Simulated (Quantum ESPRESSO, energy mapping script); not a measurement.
# NaNiO2: J from the energies of magnetic orders, part 2 of 2

How strongly do the moments of NaNiO2 couple under PBE+U (5 eV), QE, GBRV? The plan is to run several orders and fit a Heisenberg model.

PBE with U = 5 eV on Ni d, ortho-atomic projectors; plane waves, U on orthogonalised atomic orbitals unless named otherwise, collinear spin, no spin–orbit coupling.

So far. Step 4 (Parallel start in cell B (8 atoms)): The run ends ferromagnetic. For each magnetic atom its energy differs from the parallel run of the first cell by 0.28 meV, an error that one common reference would have brought in. Step 5 (Run 4 (compensated +−; cell B, 8 atoms)): The run ends antiferromagnetic, 3.35 meV a magnetic atom below the parallel order of its cell, a difference that unlike orbital or electronic states can set, not exchange alone.

**6. Parallel start in cell C (8 atoms)**

Level of this step: PBE with U = 5 eV on Ni d, ortho-atomic projectors, GBRV potentials (Quantum ESPRESSO).

A new cell needs its own zero of energy.

This run holds the same structure in another cell (b 5.330 → 3.024 Å, c 5.590 → 10.567 Å, α 110.5 → 96.8°, γ 90.0 → 118.2°).

pw.in

```
&control
  calculation = 'scf'
  prefix = 'pw'
  outdir = './tmp/'
  pseudo_dir = './pseudo/'
  verbosity = 'low'
/
&system
  ibrav = 0
  nat = 8
  ntyp = 3
  ecutwfc = 45
  ecutrho = 360
  nbnd = 55
  occupations = 'smearing'
  smearing = 'fd'
  degauss = 0.00367493
  nspin = 2
  starting_magnetization(1) = 0.1111
/
&electrons
  conv_thr = 2.0e-08
  electron_maxstep = 120
  mixing_beta = 0.3
  mixing_mode = 'plain'
/
ATOMIC_SPECIES
  Ni 58.6934 Ni.upf
  Na 22.9898 Na.upf
  O 15.9990 O.upf
CELL_PARAMETERS angstrom
  0.00000000 2.86000000 0.00000000
  2.66500000 -1.43000000 0.00000000
  -1.41468148 0.00000000 -10.47199508
ATOMIC_POSITIONS crystal
  Ni 0.50000000 0.00000000 0.50000000
  Ni 0.00000000 0.00000000 0.00000000
  Na 0.75000000 0.50000000 0.25000000
  Na 0.25000000 0.50000000 0.75000000
  O 0.38050000 0.76100000 0.10250000
  O 0.88050000 0.76100000 0.60250000
  O 0.11950000 0.23900000 0.39750000
  O 0.61950000 0.23900000 0.89750000
K_POINTS automatic
  8 8 2 0 0 0
HUBBARD {ortho-atomic}
U Ni-3d 5
```

On the command line:

```console
> OMP_NUM_THREADS=1 mpirun -n 8 pw.x -nk 8 -in pw.in > pw.out
```

What it wrote:

```text
[banner, memory and clock lines left out]
Program PWSCF v.7.5 starts
[...]
unit-cell volume          =     538.6284 (a.u.)^3
     number of atoms/cell      =            8
[...]
number of electrons       =        78.00
     number of Kohn-Sham states=           55
     kinetic-energy cutoff     =      45.0000  Ry
     charge density cutoff     =     360.0000  Ry
[...]
The total energy is F=E-TS. E is the sum of the following terms:
     one-electron contribution =    -690.69307017 Ry
     hartree contribution      =     383.03428867 Ry
     xc contribution           =    -129.08197337 Ry
     ewald contribution        =    -569.73519437 Ry
     Hubbard energy            =       0.24922527 Ry
     total magnetization       =     2.00 Bohr mag/cell
     absolute magnetization    =     2.61 Bohr mag/cell
     convergence has been achieved in  23 iterations
[key lines of the parts left out:]
!    total energy              =   -1006.22687900 Ry
the Fermi energy is     8.8722 ev
```

Elapsed: 80 s, on 8 MPI ranks of Arm Neoverse V1, shared host; peak memory 1.2 GiB.

The run ends ferromagnetic. For each magnetic atom its energy differs from the parallel run of the first cell by 0.25 meV, an error that one common reference would have brought in.

**7. Compensated +− start in cell C (8 atoms)**

This order reverses 0 of the 2 neighbours at 2.86 Å, 0 of the 4 neighbours at 3.02 Å and 4 of the 4 neighbours at 5.47 Å, counted for an average magnetic atom.

pw.in: that of step 6 with these lines changed.

```diff
@@ -10,6 +10,6 @@
   nat = 8
-  ntyp = 3
+  ntyp = 4
   ecutwfc = 45
   ecutrho = 360
-  nbnd = 55
+  nbnd = 52
   occupations = 'smearing'
@@ -19,2 +19,3 @@
   starting_magnetization(1) = 0.1111
+  starting_magnetization(2) = -0.1111
 /
@@ -27,3 +28,4 @@
 ATOMIC_SPECIES
-  Ni 58.6934 Ni.upf
+  Ni1 58.6934 Ni.upf
+  Ni2 58.6934 Ni.upf
   Na 22.9898 Na.upf
@@ -35,4 +37,4 @@
 ATOMIC_POSITIONS crystal
-  Ni 0.50000000 0.00000000 0.50000000
-  Ni 0.00000000 0.00000000 0.00000000
+  Ni1 0.50000000 0.00000000 0.50000000
+  Ni2 0.00000000 0.00000000 0.00000000
   Na 0.75000000 0.50000000 0.25000000
@@ -46,2 +48,3 @@
 HUBBARD {ortho-atomic}
-U Ni-3d 5
+U Ni1-3d 5
+U Ni2-3d 5
```

What it wrote:

```text
[banner, memory and clock lines left out]
Program PWSCF v.7.5 starts
[...]
unit-cell volume          =     538.6284 (a.u.)^3
     number of atoms/cell      =            8
[...]
number of electrons       =        78.00
     number of Kohn-Sham states=           52
     kinetic-energy cutoff     =      45.0000  Ry
     charge density cutoff     =     360.0000  Ry
[...]
The total energy is F=E-TS. E is the sum of the following terms:
     one-electron contribution =    -690.69052213 Ry
     hartree contribution      =     383.03000557 Ry
     xc contribution           =    -129.08085076 Ry
     ewald contribution        =    -569.73519437 Ry
     Hubbard energy            =       0.24994583 Ry
     total magnetization       =    -0.00 Bohr mag/cell
     absolute magnetization    =     2.60 Bohr mag/cell
     convergence has been achieved in  24 iterations
[key lines of the parts left out:]
!    total energy              =   -1006.22672392 Ry
the Fermi energy is     8.9065 ev
```

Elapsed: 79 s, on 8 MPI ranks; peak memory 1.2 GiB.

The run ends antiferromagnetic, 0.90 meV a magnetic atom above the parallel order of its cell, a difference that unlike orbital or electronic states can set, not exchange alone.

**8. Order 7: parallel, cell D of 8 atoms**

A new cell needs its own zero of energy.

This run holds the same structure in another cell (a 2.860 → 3.024 Å, b 3.024 → 5.050 Å, c 10.567 → 5.474 Å, α 96.8 → 106.9°, β 90.0 → 90.6°, γ 118.2 → 93.6°).

pw.in

```
&control
  calculation = 'scf'
  prefix = 'pw'
  outdir = './tmp/'
  pseudo_dir = './pseudo/'
  verbosity = 'low'
/
&system
  ibrav = 0
  nat = 8
  ntyp = 3
  ecutwfc = 45
  ecutrho = 360
  nbnd = 55
  occupations = 'smearing'
  smearing = 'fd'
  degauss = 0.00367493
  nspin = 2
  starting_magnetization(1) = 0.1111
/
&electrons
  conv_thr = 2.0e-08
  electron_maxstep = 120
  mixing_beta = 0.3
  mixing_mode = 'plain'
/
ATOMIC_SPECIES
  Ni 58.6934 Ni.upf
  Na 22.9898 Na.upf
  O 15.9990 O.upf
CELL_PARAMETERS angstrom
  -2.66500000 1.43000000 0.00000000
  2.66500000 4.29000000 0.00000000
  -0.70734074 -1.43000000 -5.23599754
ATOMIC_POSITIONS crystal
  Ni 0.50000000 0.50000000 0.00000000
  Ni 0.00000000 0.00000000 0.00000000
  Na 0.00000000 0.50000000 0.50000000
  Na 0.50000000 0.00000000 0.50000000
  O 0.48050000 0.24150000 0.20500000
  O 0.98050000 0.74150000 0.20500000
  O 0.51950000 0.75850000 0.79500000
  O 0.01950000 0.25850000 0.79500000
K_POINTS automatic
  7 5 4 0 0 0
HUBBARD {ortho-atomic}
U Ni-3d 5
```

What it wrote:

```text
[banner, memory and clock lines left out]
Program PWSCF v.7.5 starts
[...]
unit-cell volume          =     538.6284 (a.u.)^3
     number of atoms/cell      =            8
[...]
number of electrons       =        78.00
     number of Kohn-Sham states=           55
     kinetic-energy cutoff     =      45.0000  Ry
     charge density cutoff     =     360.0000  Ry
[...]
The total energy is F=E-TS. E is the sum of the following terms:
     one-electron contribution =    -690.69266211 Ry
     hartree contribution      =     383.03372601 Ry
     xc contribution           =    -129.08186169 Ry
     ewald contribution        =    -569.73519437 Ry
     Hubbard energy            =       0.24925310 Ry
     total magnetization       =     2.00 Bohr mag/cell
     absolute magnetization    =     2.61 Bohr mag/cell
     convergence has been achieved in  21 iterations
[key lines of the parts left out:]
!    total energy              =   -1006.22688798 Ry
the Fermi energy is     8.8769 ev
```

Elapsed: 1.9 min, on 8 MPI ranks; peak memory 1.3 GiB.

The run ends ferromagnetic. For each magnetic atom its energy differs from the parallel run of the first cell by 0.17 meV, an error that one common reference would have brought in.

**9. Compensated +− start in cell D (8 atoms)**

This order reverses 2 of the 2 neighbours at 2.86 Å, 2 of the 4 neighbours at 3.02 Å and 2 of the 4 neighbours at 5.47 Å, counted for an average magnetic atom.

pw.in: that of step 8 with these lines changed.

```diff
@@ -10,6 +10,6 @@
   nat = 8
-  ntyp = 3
+  ntyp = 4
   ecutwfc = 45
   ecutrho = 360
-  nbnd = 55
+  nbnd = 52
   occupations = 'smearing'
@@ -19,2 +19,3 @@
   starting_magnetization(1) = 0.1111
+  starting_magnetization(2) = -0.1111
 /
@@ -27,3 +28,4 @@
 ATOMIC_SPECIES
-  Ni 58.6934 Ni.upf
+  Ni1 58.6934 Ni.upf
+  Ni2 58.6934 Ni.upf
   Na 22.9898 Na.upf
@@ -35,4 +37,4 @@
 ATOMIC_POSITIONS crystal
-  Ni 0.50000000 0.50000000 0.00000000
-  Ni 0.00000000 0.00000000 0.00000000
+  Ni1 0.50000000 0.50000000 0.00000000
+  Ni2 0.00000000 0.00000000 0.00000000
   Na 0.00000000 0.50000000 0.50000000
@@ -46,2 +48,3 @@
 HUBBARD {ortho-atomic}
-U Ni-3d 5
+U Ni1-3d 5
+U Ni2-3d 5
```

What it wrote:

```text
[banner, memory and clock lines left out]
Program PWSCF v.7.5 starts
[...]
unit-cell volume          =     538.6284 (a.u.)^3
     number of atoms/cell      =            8
[...]
number of electrons       =        78.00
     number of Kohn-Sham states=           52
     kinetic-energy cutoff     =      45.0000  Ry
     charge density cutoff     =     360.0000  Ry
[...]
The total energy is F=E-TS. E is the sum of the following terms:
     one-electron contribution =    -690.68671142 Ry
     hartree contribution      =     383.02381995 Ry
     xc contribution           =    -129.07932563 Ry
     ewald contribution        =    -569.73519437 Ry
     Hubbard energy            =       0.25107429 Ry
     total magnetization       =    -0.00 Bohr mag/cell
     absolute magnetization    =     2.61 Bohr mag/cell
     convergence has been achieved in  23 iterations
[key lines of the parts left out:]
!    total energy              =   -1006.22641786 Ry
the Fermi energy is     8.8574 ev
```

It took 1.9 min on 8 MPI ranks; peak memory 1.3 GiB; 15 min of CPU time.

The run ends antiferromagnetic, 2.97 meV a magnetic atom above the parallel order of its cell, a difference that unlike orbital or electronic states can set, not exchange alone.

**10. From energies to couplings**

Each energy difference is a sum of couplings weighted by the pairs that the order reverses. A few near shells are fitted to the differences by least squares. Energies are those extrapolated to zero occupation width, not the free energies F.

The orders that converged (zero: parallel moments in the same cell):

```csv
order,atoms,energy (meV a magnetic atom),moments (μB),moments kept as typed,"opposed neighbours at 2.86, 3.02, 5.47 Å"
parallel in cell A,8,0.00,1.03,yes,"0, 0, 0"
compensated +− in cell A,8,4.01,1.00,yes,"2, 2, 2"
parallel in cell B,8,0.00,1.03,yes,"0, 0, 0"
compensated +− in cell B,8,-3.35,1.04,yes,"0, 4, 4"
parallel in cell C,8,0.00,1.03,yes,"0, 0, 0"
compensated +− in cell C,8,0.90,1.02,yes,"0, 0, 4"
parallel in cell D,8,0.00,1.03,yes,"0, 0, 0"
compensated +− in cell D,8,2.97,1.01,yes,"2, 2, 2"
```

Fitted to E = −Σ J e·e over ordered pairs of unit vectors (J > 0 favours parallel moments):

```csv
pair,distance (Å),neighbours,J (meV)
Ni–Ni,2.86,2,1.29
Ni–Ni,3.02,4,-0.531
Ni–Ni,5.47,4,0.112
```

**11. Results**

```json
{
 "couplings": "not to be trusted"
}
```

What this shows: The warning signs here (open shells started apart) can come from unlike orbital states, and these open shells were not started from one set of occupation matrices, so the fitted couplings are not taken as the crystal's.

[Logs and program files are shortened in this print: banners, set-up blocks, solver, clock and traceback lines can be left out without a mark of their own.]

[Logs are printed without paths, hosts, clocks, repeated set-up lines and the standing remarks that a program may print on its own settings, such as how far it seeks lower states.]

[Hosts, paths, dates, database ids (printed as entryN), source tags and the programs' standing remarks are cut or masked in the printed files.]

[Where a cell is said to come from a database of computed structures, the database is the Materials Project.]
